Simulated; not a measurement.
# NaCaVO4 (Cmcm): the host for defect calculations, part 2 of 3

Before any defect goes in: NaCaVO4 (Cmcm) at rest, and how it screens a charge.

Plane-wave PAW DFT, PBEsol; relaxation of the host's cell and atoms; PAW set soft_1 (the session's first sound run).

So far: The starting structure; Host cell relaxation. The relaxed cell has a, b, c = 5.850, 9.253, 7.106 Å (conventional setting).

## (3) Dielectric tensors of the host

The response to a uniform electric field gives the electronic dielectric tensor.

This step: plane-wave PAW DFPT, PBEsol; dielectric tensors, Born charges and zone-centre modes of the host; PAW set soft_1.

The input, eps/input.yaml:

```yaml
crystal:
  lattice:
    - [2.9247734314, -4.6264760981, 0.0]
    - [2.9247734314, 4.6264760981, 0.0]
    - [0.0, 0.0, 7.1063423144]
  atoms:
    - { symbol: Na, position: [0.179593817, 0.820406183, 0.75] }
    - { symbol: Na, position: [0.820406183, 0.179593817, 0.25] }
    - { symbol: Ca, position: [0.5, 0.5, 0.5] }
    - { symbol: Ca, position: [0.5, 0.5, 0.0] }
    - { symbol: V, position: [0.8520566293, 0.1479433707, 0.75] }
    - { symbol: V, position: [0.1479433707, 0.8520566293, 0.25] }
    - { symbol: O, position: [0.2543825639, 0.7456174361, 0.0575698928] }
    - { symbol: O, position: [0.7456174361, 0.2543825639, 0.5575698928] }
    - { symbol: O, position: [0.7456174361, 0.2543825639, 0.9424301072] }
    - { symbol: O, position: [0.2543825639, 0.7456174361, 0.4424301072] }
    - { symbol: O, position: [0.203627309, 0.2785769744, 0.75] }
    - { symbol: O, position: [0.796372691, 0.7214230256, 0.25] }
    - { symbol: O, position: [0.7214230256, 0.796372691, 0.75] }
    - { symbol: O, position: [0.2785769744, 0.203627309, 0.25] }
basis:
  ecutwfc: 420
hamiltonian:
  xc: pbesol
  pseudopotentials: { kind: paw, paw: { folder: soft_1 }, xc_functional: pbe }
kpoints:
  mp_grid: { grid: [5, 5, 4] }
scf:
  occupations: { method: fixed }
  max_iter: 100
phonons:
  method: dfpt
  dielectric: true
  rigid_motions: translations
```

The run is started by

```sh
$ dft run input.yaml --threads 4 --pin off --max-ram 15073MiB --backend cpu --events-out ev --progress --plain --runs-dir out
```

Numbers of over 12 decimals in the logs are rounded to 6 here.

The program printed:

```text
[...]
Crystal: 14 atoms, lattice volume = 192.317 Å³
Basis set: ecut = 420 eV, 3761 PW (Γ), exchange–correlation on 80×80×96 points (8 copies of the dense FFT grid, shifted against one another)
Bands: 70, of which v1, the nominal top of the filled ones, is band 56 counted from 1 (55 counted from 0)
Symmetry: 8 space group operations
k-points: 51 of 100 (irreducible under 1 space group operation, time reversal used)
[...]
SCF iter   1: F=—  HF=-16816.598317 eV  |F-HF|=—  |Δ(HF+E_count)|=         —  Δρ=7.15e-2  dr2=9.58e0  ethr=3.10e-3  ⟨swp⟩=5.0  Hψ=11656  notcnv=0  defer=524
[...]
SCF iter  16: F=-16813.399279 eV  HF=-16813.399279 eV  |F-HF|=7.28e-12  |Δ(HF+E_count)|=  1.09e-11  Δρ=9.60e-8  dr2=2.21e-11  ethr=1.00e-12  ⟨swp⟩=6.0  Hψ=14432  notcnv=0
SCF 1 converged in 16 iterations: F = -16813.399279 eV  dr2 = 2.21e-11
[...]
NSCF: frozen V_eff on 8 k-points
DFPT response loops at Γ: preconditioner auto → Resta (q_TF=auto, 2.493 Å⁻¹)  ε∞=4.0 (no band partly filled); β = 1.00, the filter's whole step (`scf.mixing.beta` (0.50) is not read by the response loops at its default; [...]
SCF converged after 16 iterations
Free energy (F): -16813.399279 eV
[...]
Internal energy: -16813.399279 eV  (E = F + TS)
E sigma→0 (E₀):  -16813.399279 eV
Fermi energy:    4.576784 eV
[...]
--- Band table (eV; the first three rows and the last of 51) ---
[...]
[... further k-points left out ...]
--- Phonons (Γ-DFPT): 15 representative perturbations + reference, on 51 of 100 k-points (Σ response iterations 60) ---
  k mesh reduced under 1 symmetry operation, with k and −k counted as one. Each operation leaves every solved perturbation unchanged. A smaller set is not considered because the run solves the response to a homogeneous field
  ASR residual: 1.994e-4 → 0.000e0 eV/Å²; symmetrization residual: 5.853e-6 eV/Å²
  ASR residual per site (eV/Å²): 1.99e-4 1.99e-4 8.70e-6 8.70e-6 7.63e-6 7.63e-6 8.39e-5 8.39e-5 8.39e-5 8.39e-5 6.80e-5 6.80e-5 6.80e-5 6.80e-5
  Γ frequencies (cm⁻¹): 0.00 0.00 0.00 62.27 76.32 86.72 122.07 123.82 127.44 141.80 156.68 169.12 181.39 191.33 191.51 203.94 210.62 236.81 237.59 242.98 256.61 286.49 286.73 297.29 333.92 344.43 351.16 355.68 366.25 368.56 382.36 399.36 401.28 402.55 738.76 [...]
  ε∞ (high-frequency dielectric tensor):
        3.413314    -0.000000     0.000000
        0.000000     3.399720    -0.000000
        0.000000     0.000000     3.286370
  ε⁰ (static dielectric tensor: ions relaxed, cell fixed):
       23.614691    -0.000000    -0.000000
       -0.000000     8.763929    -0.000000
       -0.000000    -0.000000     7.344352
  ε⁰ − ε∞ (ionic part):
       20.201377    -0.000000    -0.000000
       -0.000000     5.364209    -0.000000
       -0.000000    -0.000000     4.057982
  softest optical mode at Γ: 62.27 cm⁻¹; the repairs (sum rule, projections) moved no ω² at Γ by more than (2.59 cm⁻¹)²
  Born effective charges Z* (e; rows j = field, columns β = displacement):
    site 0:
         1.05454   -0.00000    0.00000
         0.00000    1.11423   -0.00000
        -0.00000    0.00000    1.20397
    site 1:
         1.05454   -0.00000    0.00000
         0.00000    1.11423   -0.00000
         0.00000    0.00000    1.20397
    site 2:
         2.88230   -0.00000    0.00000
         0.00000    2.90700    0.68636
         0.00000   -0.50552    2.54516
    site 3:
         2.88230   -0.00000    0.00000
         0.00000    2.90700   -0.68636
         0.00000    0.50552    2.54516
    site 4:
         3.21418   -0.00000    0.00000
         0.00000    3.26981   -0.00000
         0.00000    0.00000    3.13772
    site 5:
         3.21418   -0.00000    0.00000
         0.00000    3.26981   -0.00000
        -0.00000    0.00000    3.13772
    site 6:
        -0.82657   -0.00000   -0.00000
         0.00000   -1.94237   -0.98792
        -0.00000   -1.21743   -2.22709
    site 7:
        -0.82657   -0.00000    0.00000
         0.00000   -1.94237    0.98792
         0.00000    1.21743   -2.22709
    site 8:
        -0.82657   -0.00000   -0.00000
         0.00000   -1.94237   -0.98792
         0.00000   -1.21743   -2.22709
    site 9:
        -0.82657   -0.00000    0.00000
         0.00000   -1.94237    0.98792
        -0.00000    1.21743   -2.22709
    site 10:
        -2.74894    1.11442    0.00000
[...]
site 11:
[...]
site 12:
[...]
site 13:
[...]
Z* charge neutrality: 7.174e-5 e pre-enforcement
  k-mesh period / interband length: 29.2 Å / 1.16 Å = 25.18 at k = (0.0000, 0.0000, 0.0000), direct gap 3.681 eV — 14 or more, which is no proof of convergence
  optical modes at Γ without the LO–TO term, one row a degenerate level:
      ω (cm⁻¹)  modes    IR ((D/Å)²/amu)
[...]
optical modes at Γ + LO–TO along q̂ = [1.0000, 0.0000, 0.0000]:
      ω (cm⁻¹)  modes    IR ((D/Å)²/amu)
[...]
optical modes at Γ + LO–TO along q̂ = [0.0000, 1.0000, 0.0000]:
      ω (cm⁻¹)  modes    IR ((D/Å)²/amu)
[...]
optical modes at Γ + LO–TO along q̂ = [0.0000, 0.0000, 1.0000]:
      ω (cm⁻¹)  modes    IR ((D/Å)²/amu)
[...]
399.36      1             0.0000
        400.12      1             4.8285
        401.28      1             4.5720
        402.55      1             0.0000
        738.76      1             0.0000
        740.45      1            53.5997
        772.09      1            31.3159
        785.18      1             0.0000
        875.53      1             0.0000
        884.53      1            18.0132
        895.72      1             0.0000
        928.95      1            54.1725
```

Run time: 10 min. Hardware: 4 threads of Arm Neoverse V1, shared host; peak memory 2.9 GiB.

In the SCF lines HF is the Harris–Foulkes energy and dr2 the Hartree energy of the density residual, in eV; the loop may stop once dr2 is under the threshold and the program's other checks hold. Hψ counts applications of the Hamiltonian.

Electronic dielectric tensor:

```
3.41 0.00 0.00
0.00 3.40 0.00
0.00 0.00 3.29
```

Static dielectric tensor:

```
23.61  0.00  0.00
 0.00  8.76  0.00
 0.00  0.00  7.34
```

The principal values of the electronic dielectric tensor are 3.29, 3.40 and 3.41. The principal values of the static dielectric tensor are 7.34, 8.76 and 23.61.

## (4) Primitive cell on a dense mesh

A dense mesh gives the host's converged energy, against which the supercell's sampling is tested.

This step: plane-wave PAW DFT, PBEsol; single point of the host's primitive cell on a dense mesh; PAW set soft_1.

dense/input.yaml, as its differences from eps/input.yaml of step 3:

```diff
@@ -22,2 +22,3 @@
   ecutwfc: 420
+  xc_grid: 2
 hamiltonian:
@@ -26,9 +27,5 @@
 kpoints:
-  mp_grid: { grid: [5, 5, 4] }
+  mp_grid: { grid: [6, 6, 4] }
 scf:
-  occupations: { method: fixed }
-  max_iter: 100
-phonons:
-  method: dfpt
-  dielectric: true
-  rigid_motions: translations
+  occupations: { method: fermi_dirac, width: 0.01 }
+  max_iter: 80
```

The program printed:

```text
[...]
Crystal: 14 atoms, lattice volume = 192.317 Å³
Basis set: ecut = 420 eV, 3761 PW (Γ), exchange–correlation on 80×80×96 points (8 copies of the dense FFT grid, shifted against one another)
Bands: 70, of which v1, the nominal top of the filled ones, is band 56 counted from 1 (55 counted from 0)
Symmetry: 8 space group operations
[...]
k-points: 39 of 144
[...]
SCF iter   1: F=—  HF=-16816.598778 eV  |F-HF|=—  |Δ(HF+E_count)|=         —  Δρ=7.16e-2  dr2=9.61e0  ethr=3.10e-3  ⟨swp⟩=7.3  Hψ=11375  notcnv=0  defer=26
[...]
SCF iter   9: F=-16813.399427 eV  HF=-16813.399427 eV  |F-HF|=4.42e-9  |Δ(HF+E_count)|=   3.13e-7  Δρ=5.00e-6  dr2=4.67e-8  ethr=1.72e-10  ⟨swp⟩=10.8  Hψ=8475  notcnv=0
SCF 1 converged in 9 iterations: F = -16813.399427 eV  dr2 = 4.67e-8
[...]
SCF converged after 9 iterations
Free energy (F): -16813.399427 eV
[...]
Internal energy: -16813.399427 eV  (E = F + TS)
E sigma→0 (E₀):  -16813.399427 eV
Fermi energy:    6.418490 eV
[...]
```

The job ended after 8 s (4 threads; peak memory 0.83 GiB; 31 s of CPU time).

## (5) Self-consistent run

This step: plane-wave PAW DFT, PBEsol; single point of the defect-free supercell, a test of its k-points; PAW set soft_1.

System of this step: NaCaVO4 (Cmcm). The structure is orthorhombic, space group Cmcm (No. 63). Conventional cell: a = 5.850 Å, b = 9.253 Å, c = 7.106 Å, α = 90.00°, β = 90.00°, γ = 90.00°. Nearest to Na lie 4 O at 2.29 to 2.45 Å. Nearest to Ca lie 6 O at 2.31 to 2.36 Å. Nearest to V lie 4 O at 1.69 to 1.74 Å. Nearest to O lie 1 V at 1.69 Å and 1 Na at 2.29 Å and 1 Ca at 2.31 Å. O has 1 V at 1.74 Å and 2 Ca at 2.36 Å and 1 Na at 2.45 Å nearest. Farther neighbours and most contacts between anions are not listed.

The input, pristine.sampling/input.yaml:

```yaml
crystal:
  lattice:
    - [5.8495468628, 0.0, 0.0]
    - [0.0, 9.2529521962, 0.0]
    - [0.0, 0.0, 7.1063423144]
  atoms:
    - { symbol: Na, position: [0.0, 0.820406183, 0.75] }
    - { symbol: Na, position: [0.5, 0.320406183, 0.75] }
    - { symbol: Na, position: [0.0, 0.179593817, 0.25] }
    - { symbol: Na, position: [0.5, 0.679593817, 0.25] }
    - { symbol: Ca, position: [0.0, 0.5, 0.5] }
    - { symbol: Ca, position: [0.5, 0.0, 0.5] }
    - { symbol: Ca, position: [0.0, 0.5, 0.0] }
    - { symbol: Ca, position: [0.5, 0.0, 0.0] }
    - { symbol: V, position: [0.0, 0.1479433707, 0.75] }
    - { symbol: V, position: [0.5, 0.6479433707, 0.75] }
    - { symbol: V, position: [0.0, 0.8520566293, 0.25] }
    - { symbol: V, position: [0.5, 0.3520566293, 0.25] }
    - { symbol: O, position: [0.0, 0.7456174361, 0.0575698928] }
    - { symbol: O, position: [0.5, 0.2456174361, 0.0575698928] }
    - { symbol: O, position: [0.0, 0.2543825639, 0.5575698928] }
    - { symbol: O, position: [0.5, 0.7543825639, 0.5575698928] }
    - { symbol: O, position: [0.0, 0.2543825639, 0.9424301072] }
    - { symbol: O, position: [0.5, 0.7543825639, 0.9424301072] }
    - { symbol: O, position: [0.0, 0.7456174361, 0.4424301072] }
    - { symbol: O, position: [0.5, 0.2456174361, 0.4424301072] }
    - { symbol: O, position: [0.2411021417, 0.0374748327, 0.75] }
    - { symbol: O, position: [0.7411021417, 0.5374748327, 0.75] }
    - { symbol: O, position: [0.2588978583, 0.4625251673, 0.25] }
    - { symbol: O, position: [0.7588978583, 0.9625251673, 0.25] }
    - { symbol: O, position: [0.2588978583, 0.5374748327, 0.75] }
    - { symbol: O, position: [0.7588978583, 0.0374748327, 0.75] }
    - { symbol: O, position: [0.2411021417, 0.9625251673, 0.25] }
    - { symbol: O, position: [0.7411021417, 0.4625251673, 0.25] }
basis:
  ecutwfc: 420
  xc_grid: 2
hamiltonian:
  xc: pbesol
  pseudopotentials: { kind: paw, paw: { folder: soft_1 }, xc_functional: pbe }
kpoints:
  mp_grid: { grid: [1, 1, 1], shift: [0.25, 0.25, 0.25] }
scf:
  occupations: { method: fermi_dirac, width: 0.01 }
  max_iter: 80
```

The program printed:

```text
[...]
Crystal: 28 atoms, lattice volume = 384.635 Å³
Basis set: ecut = 420 eV, 7527 PW (Γ), exchange–correlation on 80×128×96 points (8 copies of the dense FFT grid, shifted against one another)
Bands: 140, of which v1, the nominal top of the filled ones, is band 112 counted from 1 (111 counted from 0)
Symmetry: 4 space group operations
k-points: 1
[...]
SCF iter   1: F=—  HF=-33633.210332 eV  |F-HF|=—  |Δ(HF+E_count)|=         —  Δρ=7.16e-2  dr2=1.92e1  ethr=3.10e-3  ⟨swp⟩=7.0  Hψ=572  notcnv=0  defer=2
[...]
SCF iter   9: F=-33626.806329 eV  HF=-33626.806329 eV  |F-HF|=6.56e-9  |Δ(HF+E_count)|=   5.91e-7  Δρ=4.72e-6  dr2=8.25e-8  ethr=1.72e-10  ⟨swp⟩=3.0  Hψ=250  notcnv=0
SCF 1 converged in 9 iterations: F = -33626.806329 eV  dr2 = 8.25e-8
[...]
SCF converged after 9 iterations
Free energy (F): -33626.806329 eV
[...]
Internal energy: -33626.806329 eV  (E = F + TS)
E sigma→0 (E₀):  -33626.806329 eV
Fermi energy:    6.413324 eV
[...]
```

Wall time 1.6 s (4 threads); peak memory 0.61 GiB; 5.7 s of CPU time.

Numbers from this step:

```
energy over dense mesh : -2.67e-4 eV/atom
```

## (6) Defect free supercell relaxed from its symmetric sites

This cell, the one that will hold the defects, is built from the relaxed host. Its coarser k-points can move the atoms a little, so it is relaxed from the symmetric sites, as the reference for the test of stability.

This step: plane-wave PAW DFT, PBEsol; relaxation of the defect-free supercell from its symmetric sites; PAW set soft_1.

pristine.symmetric/input.yaml, as its differences from pristine.sampling/input.yaml of step 5:

```diff
@@ -45 +45,12 @@
   max_iter: 80
+output:
+  forces: true
+relax:
+  f_tol: 0.01
+  max_steps: 60
+  escape_saddle: false
+checkpoint:
+  write: "../pristine.symmetric.run"
+  compress: false
+  write_wavefunctions: false
+  write_every: 100000
```

The program printed:

```text
[...]
Crystal: 28 atoms, lattice volume = 384.635 Å³
Basis set: ecut = 420 eV, 7527 PW (Γ), exchange–correlation on 80×128×96 points (8 copies of the dense FFT grid, shifted against one another)
Bands: 140, of which v1, the nominal top of the filled ones, is band 112 counted from 1 (111 counted from 0)
Symmetry: 4 space group operations
k-points: 1
[...]
SCF iter   1: F=—  HF=-33633.210333 eV  |F-HF|=—  |Δ(HF+E_count)|=         —  Δρ=7.16e-2  dr2=1.92e1  ethr=3.10e-3  ⟨swp⟩=7.0  Hψ=572  notcnv=0  defer=2
[...]
SCF iter   8: F=-33626.806329 eV  HF=-33626.806329 eV  |F-HF|=3.16e-7  |Δ(HF+E_count)|=   3.53e-6  Δρ=1.82e-5  dr2=1.38e-6  ethr=1.12e-9  ⟨swp⟩=4.0  Hψ=476  notcnv=0
SCF 1 converged in 8 iterations: F = -33626.806329 eV  dr2 = 1.38e-6
[...]
relax step   1: F+E_penalty+E_count = -33626.80632891 eV  Δ(F+E_penalty+E_count) = +0.000e0 eV  max|allowed force component| = 2.014e-2 eV/Å  Δτ_max = 0.0000 Å  (8 SCF iters, dr2 threshold 2.50e-6 eV, accepted)
[...]
SCF iter   5: F=-33626.806382 eV  HF=-33626.806382 eV  |F-HF|=9.42e-9  |Δ(HF+E_count)|=   2.42e-7  Δρ=4.84e-6  dr2=8.56e-8  ethr=4.46e-11  ⟨swp⟩=3.0  Hψ=495  notcnv=0
SCF 2 converged in 5 iterations: F = -33626.806382 eV  dr2 = 8.56e-8
relax step   2: F+E_penalty+E_count = -33626.80638206 eV  Δ(F+E_penalty+E_count) = -5.314e-5 eV  max|allowed force component| = 8.489e-3 eV/Å  Δτ_max = 0.0017 Å  (5 SCF iters, accepted)
SCF converged after 5 iterations
Free energy (F): -33626.806382 eV
[...]
Internal energy: -33626.806382 eV  (E = F + TS)
E sigma→0 (E₀):  -33626.806382 eV
Fermi energy:    6.413108 eV
[...]
--- Forces (eV/Å), atoms counted from 1 ---
  atom   1  Na     0.00120237     0.00051067     0.00020554
  atom   2  Na     0.00120237     0.00051067     0.00020554
  atom   3  Na    -0.00120237    -0.00051067    -0.00020554
  atom   4  Na    -0.00120237    -0.00051067    -0.00020554
  atom   5  Ca     0.00000000     0.00000000    -0.00000000
  atom   6  Ca    -0.00000000     0.00000000    -0.00000000
  atom   7  Ca     0.00000000     0.00000000     0.00000000
  atom   8  Ca    -0.00000000     0.00000000     0.00000000
  atom   9  V      0.00848930    -0.00036318     0.00049096
  atom  10  V      0.00848930    -0.00036318     0.00049096
  atom  11  V     -0.00848930     0.00036318    -0.00049096
  atom  12  V     -0.00848930     0.00036318    -0.00049096
  atom  13  O      0.00050048     0.00183403    -0.00114048
  atom  14  O      0.00050048     0.00183403    -0.00114048
  atom  15  O     -0.00154075     0.00183985    -0.00084177
  atom  16  O     -0.00154075     0.00183985    -0.00084177
  atom  17  O     -0.00050048    -0.00183403     0.00114048
  atom  18  O     -0.00050048    -0.00183403     0.00114048
  atom  19  O      0.00154075    -0.00183985     0.00084177
  atom  20  O      0.00154075    -0.00183985     0.00084177
  atom  21  O     -0.00338375     0.00112842    -0.00009706
  atom  22  O     -0.00338375     0.00112842    -0.00009706
  atom  23  O      0.00338375    -0.00112842     0.00009706
  atom  24  O      0.00338375    -0.00112842     0.00009706
  atom  25  O     -0.00309929    -0.00171288     0.00039938
  atom  26  O     -0.00309929    -0.00171288     0.00039938
  atom  27  O      0.00309929     0.00171288    -0.00039938
  atom  28  O      0.00309929     0.00171288    -0.00039938
  max |Σ_I F_I| component: 3.25e-19 eV/Å
--- Relaxed structure (2 steps of the walk, 2 accepted, 0 SCFs on fresh bases) ---
  F+E_penalty+E_count = -33626.80638206 eV   max|allowed force component| = 8.489e-3 eV/Å
  atoms:
    - { symbol: Na, position: [8.659106379195232e-5, 0.820399, 0.749928] }
    - { symbol: Na, position: [0.500087, 0.320399, 0.749928] }
    - { symbol: Na, position: [-8.659106379195232e-5, 0.179601, 0.250072] }
    - { symbol: Na, position: [0.499913, 0.679601, 0.250072] }
    - { symbol: Ca, position: [0, 0.500000, 0.5] }
    - { symbol: Ca, position: [0.5, 0.0, 0.5] }
    - { symbol: Ca, position: [0, 0.500000, 0] }
    - { symbol: Ca, position: [0.5, 0.0, 0] }
    - { symbol: V, position: [2.7953960692906142e-5, 0.147952, 0.750011] }
    - { symbol: V, position: [0.500028, 0.647952, 0.750011] }
    - { symbol: V, position: [-2.7953960692906132e-5, 0.852048, 0.249989] }
    - { symbol: V, position: [0.499972, 0.352048, 0.249989] }
    - { symbol: O, position: [7.861764076431892e-6, 0.745663, 0.057503] }
    - { symbol: O, position: [0.500008, 0.245663, 0.057503] }
    - { symbol: O, position: [-0.000279, 0.254428, 0.557616] }
    - { symbol: O, position: [0.499721, 0.754428, 0.557616] }
    - { symbol: O, position: [-7.861764076431887e-6, 0.254337, 0.942497] }
    - { symbol: O, position: [0.499992, 0.754337, 0.942497] }
    - { symbol: O, position: [0.000279, 0.745572, 0.442384] }
    - { symbol: O, position: [0.500279, 0.245572, 0.442384] }
    - { symbol: O, position: [0.241102, 0.037477, 0.749947] }
    - { symbol: O, position: [0.741102, 0.537477, 0.749947] }
    - { symbol: O, position: [0.258898, 0.462523, 0.250053] }
    - { symbol: O, position: [0.758898, 0.962523, 0.250053] }
    - { symbol: O, position: [0.258930, 0.537458, 0.750049] }
    - { symbol: O, position: [0.758930, 0.037458, 0.750049] }
    - { symbol: O, position: [0.241070, 0.962542, 0.249951] }
    - { symbol: O, position: [0.741070, 0.462542, 0.249951] }
```

The job ended after 3.1 s (4 threads; peak memory 0.63 GiB; 11 s of CPU time).

Hardly anything moved in the relaxation; the energy changed by under 0.2 meV an atom.

(Continued in part 3 of 3.)

[Logs are printed without paths, hosts, clocks, repeated set-up lines and the standing remarks that a program may print on its own settings, such as how far it seeks lower states.]

[Hosts, paths, dates, database ids (printed as entryN), source tags and the programs' standing remarks are cut or masked in the printed files.]

[Runs of the host that timed out are not shown.]

[For some hosts the program warned that the k-mesh of the response run may be too coarse for force constants and the static dielectric constant; such warnings are not always shown.]
